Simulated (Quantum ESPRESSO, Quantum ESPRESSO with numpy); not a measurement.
# K2Te: deformation potentials from strained cells, part 2 of 2

Aim: how do the band edges of K2Te move and split under small strains? The cell was relaxed beforehand at this level; its volume lies 9.9 % under that of the starting entry.

Quantum ESPRESSO 7.5; DFT LDA, scalar-relativistic, plane waves, GBRV ultrasoft pseudopotentials.

So far. Step 10 (Ground state of the strained cell: along z, -1 %): The run ends at a pressure of -0.15 GPa.

The database entry behind the starting cell differs from later determinations by our own check (0.1 to 0.3 % short, probably kX units), so it need not match the best structure at ambient conditions.

## 13. Strained cell: shear along [111], +1 % (continued)

From the highest filled level of the list; bands 1 to 12 are filled. Levels at the listed points:

```tsv
k1	k2	k3	band 10 (eV)	band 11 (eV)	band 12 (eV)	band 13 (eV)	band 14 (eV)	band 15 (eV)
0	0	0	-0.1856	-0.1152	-0.1152	2.16	4.823	4.823
0	-0.365	0.365	-0.6937	-0.3558	-0.0443	3.288	4.643	5.688
-0.365	0	0.365	-0.6937	-0.3558	-0.0443	3.288	4.643	5.688
-0.365	0.365	0	-0.6937	-0.3558	-0.0443	3.288	4.643	5.688
-0.365	0.27	-0.365	-0.7014	-0.379	0	3.276	4.63	5.777
-0.365	-0.365	0.27	-0.7014	-0.379	0	3.276	4.63	5.777
0.27	-0.365	-0.365	-0.7014	-0.379	0	3.276	4.63	5.777
```

## 14. Ground state of the strained cell: shear along [111], -1 %

The cell differs from the one that the last finished run ended in (a 5.624 → 5.512 Å, b 5.624 → 5.512 Å, c 5.624 → 5.512 Å, α 58.7 → 61.3°, β 58.7 → 61.3°, γ 58.7 → 61.3°).

relax.in

```
&control
   calculation = 'relax'
   prefix = 'x'
   outdir = './tmp'
   pseudo_dir = './pseudo'
   tprnfor = .true.
   tstress = .true.
   forc_conv_thr = 1.5d-04
   etot_conv_thr = 1.0d-06
   nstep = 40
/
&system
   ibrav = 0
   nat = 3
   ntyp = 2
   ecutwfc = 40.0
   ecutrho = 240.0
   occupations = 'fixed'
   nbnd = 14
/
&electrons
   conv_thr = 1.0d-10
   mixing_beta = 0.7
   electron_maxstep = 100
/
&ions
/
ATOMIC_SPECIES
 K      39.0983  K.upf
 Te    127.6000  Te.upf
CELL_PARAMETERS angstrom
    -0.078734445    3.897355006    3.897355006
     3.897355006   -0.078734445    3.897355006
     3.897355006    3.897355006   -0.078734445
ATOMIC_POSITIONS crystal
 K      0.250000000   0.250000000   0.250000000
 K      0.750000000   0.750000000   0.750000000
 Te     0.000000000   0.000000000   0.000000000
K_POINTS automatic
 4 4 4 0 0 0
```

On the command line:

```console
$ OMP_NUM_THREADS=1 mpirun -n 4 pw.x -nk 4 -in relax.in > relax.out
```

Elapsed: 45 s, on 4 MPI ranks of Arm Neoverse V2, shared host; peak memory 0.22 GiB.

The relaxation ends 1.0 meV an atom lower, with a largest force of 3.0e-4 eV/Å.

## 15. Strained cell: shear along [111], -1 %

bands.in

```
&control
  verbosity = 'high'
   calculation = 'bands'
   prefix = 'x'
   outdir = './tmp'
   pseudo_dir = './pseudo'
/
&system
  nbnd = 18
   ibrav = 0
   nat = 3
   ntyp = 2
   ecutwfc = 40.0
   ecutrho = 240.0
   occupations = 'fixed'
/
&electrons
  diago_full_acc = .true.
  diago_thr_init = 1.0d-9
   conv_thr = 1.0d-10
   mixing_beta = 0.7
   electron_maxstep = 100
/
ATOMIC_SPECIES
 K      39.0983  K.upf
 Te    127.6000  Te.upf
CELL_PARAMETERS angstrom
    -0.078734445    3.897355006    3.897355006
     3.897355006   -0.078734445    3.897355006
     3.897355006    3.897355006   -0.078734445
ATOMIC_POSITIONS crystal
 K      0.252709358   0.252709358   0.252709358
 K      0.747290642   0.747290642   0.747290642
 Te     0.000000000   0.000000000   0.000000000
K_POINTS crystal
 7
   0.000000000  0.000000000  0.000000000 1
   0.000000000 -0.365011137  0.365011137 1
  -0.365011137  0.000000000  0.365011137 1
  -0.365011137  0.365011137  0.000000000 1
  -0.365011137  0.269977726 -0.365011137 1
  -0.365011137 -0.365011137  0.269977726 1
   0.269977726 -0.365011137 -0.365011137 1
```

On the command line:

```console
$ OMP_NUM_THREADS=1 mpirun -n 4 pw.x -nk 4 -in bands.in > bands.out
```

Run time: 3.7 s. Hardware: 4 MPI ranks; peak memory 0.22 GiB; 15 s of CPU time.

From the highest filled level of the list; bands 1 to 12 are filled. Levels at the listed points:

```tsv
k1	k2	k3	band 10 (eV)	band 11 (eV)	band 12 (eV)	band 13 (eV)	band 14 (eV)	band 15 (eV)
0	0	0	-0.1621	-0.1621	-0.0926	2.159	4.824	4.824
0	-0.365	0.365	-0.7013	-0.3797	0	3.275	4.625	5.787
-0.365	0	0.365	-0.7013	-0.3797	0	3.275	4.625	5.787
-0.365	0.365	0	-0.7013	-0.3797	0	3.275	4.625	5.787
-0.365	0.27	-0.365	-0.6945	-0.3558	-0.045	3.288	4.647	5.675
-0.365	-0.365	0.27	-0.6945	-0.3558	-0.045	3.288	4.647	5.675
0.27	-0.365	-0.365	-0.6945	-0.3558	-0.045	3.288	4.647	5.675
```

## 16. Deformation potentials

Levels of different cells share no zero. Differences between bands need none; single edges are taken against the potential at the nuclei and a deep semicore band.

This step: DFT LDA, scalar-relativistic, plane waves, GBRV ultrasoft pseudopotentials (Quantum ESPRESSO with numpy post-processing).

This step gave:

* bulk modulus: 17.7 GPa
* conduction volume potential: -0.496 eV, from the deepest semicore band
* valence volume potential: 1.637 eV, from the deepest semicore band
* C11: 27.6 GPa
* C12: 12.6 GPa
* C44: 7.4 GPa
* effective acoustic potentials: 0.5 eV, electrons, as the scattering model takes them: the volume part, with a shear part where a uniaxial potential or b and d were obtained; below cubic symmetry the r.m.s. over the strain directions that were run, each counted once
* volume deformation potential of the gap: -2.133 eV, dE_gap/dlnV
* pressure coefficient of the gap: 120.7 meV/GPa

Central differences at +-0.01; hydro per unit volume strain; trig: xy = yz = xz; mean over a degenerate set; potential at the nuclei: smooth potential under a Gaussian of 0.2 Å, mean over atoms; neither reference gives absolute potentials. Deformation, by row:

```tsv
strain	band	point	kx (Å⁻¹)	ky (Å⁻¹)	kz (Å⁻¹)	dE/d(strain), from the electrostatic potential at the nuclei (eV)	the same from the deepest semicore band (eV)	lowest branch less the mean (eV)	highest branch less the mean (eV)
hydro	conduction	Γ	0	0	0	-0.542	-0.496	-	-
hydro	valence	Γ-K 0.97	0	0.583	-0.583	1.591	1.637	-	-
zz	conduction	Γ	0	0	0	-0.543	-0.497	-	-
zz	valence	Γ-K 0.97	0	0.583	-0.583	1.013	1.059	-	-
zz	valence	Γ-K 0.97	0.583	-0.583	0	2.745	2.791	-	-
trig	conduction	Γ	0	0	0	-0.018	-0.019	-	-
trig	valence	Γ-K 0.97	0	0.583	-0.583	-2.245	-2.246	-	-
trig	valence	Γ-K 0.97	-0.583	0	-0.583	2.219	2.218	-	-
```

One per cent more volume, by uniform scaling, moves the gap of 2.19 eV by -21 meV.

## 17. Outcome

* bulk modulus: 17.7 GPa
* conduction volume potential: -0.496 eV, from the deepest semicore band
* valence volume potential: 1.637 eV, from the deepest semicore band
* C11: 27.6 GPa
* C12: 12.6 GPa
* C44: 7.4 GPa
* effective acoustic potentials: 0.5 eV, electrons, as the scattering model takes them: the volume part, with a shear part where a uniaxial potential or b and d were obtained; below cubic symmetry the r.m.s. over the strain directions that were run, each counted once
* volume deformation potential of the gap: -2.133 eV, dE_gap/dlnV
* pressure coefficient of the gap: 120.7 meV/GPa

**Reading.** The gap changes by -2.13 eV per unit of uniform volume strain, and by 121 meV per GPa of hydrostatic pressure. Uniform shrinking of the cell opens the gap. Differences between bands need no reference. Shifts of a single edge depend on the reference, and neither one used here is absolute. Spin–orbit coupling is left out, which can shift and split bands of the heavier elements. A valley off the symmetry points is so flat that its masses mean little at room temperature.

[Launcher and loader lines and one remark on files are left out of these logs.]

[Logs are printed without paths, hosts, clocks, repeated set-up lines and the standing remarks that a program may print on its own settings, such as how far it seeks lower states.]

[Hosts, paths, dates, database ids (printed as entryN), source tags and the programs' standing remarks are cut or masked in the printed files.]
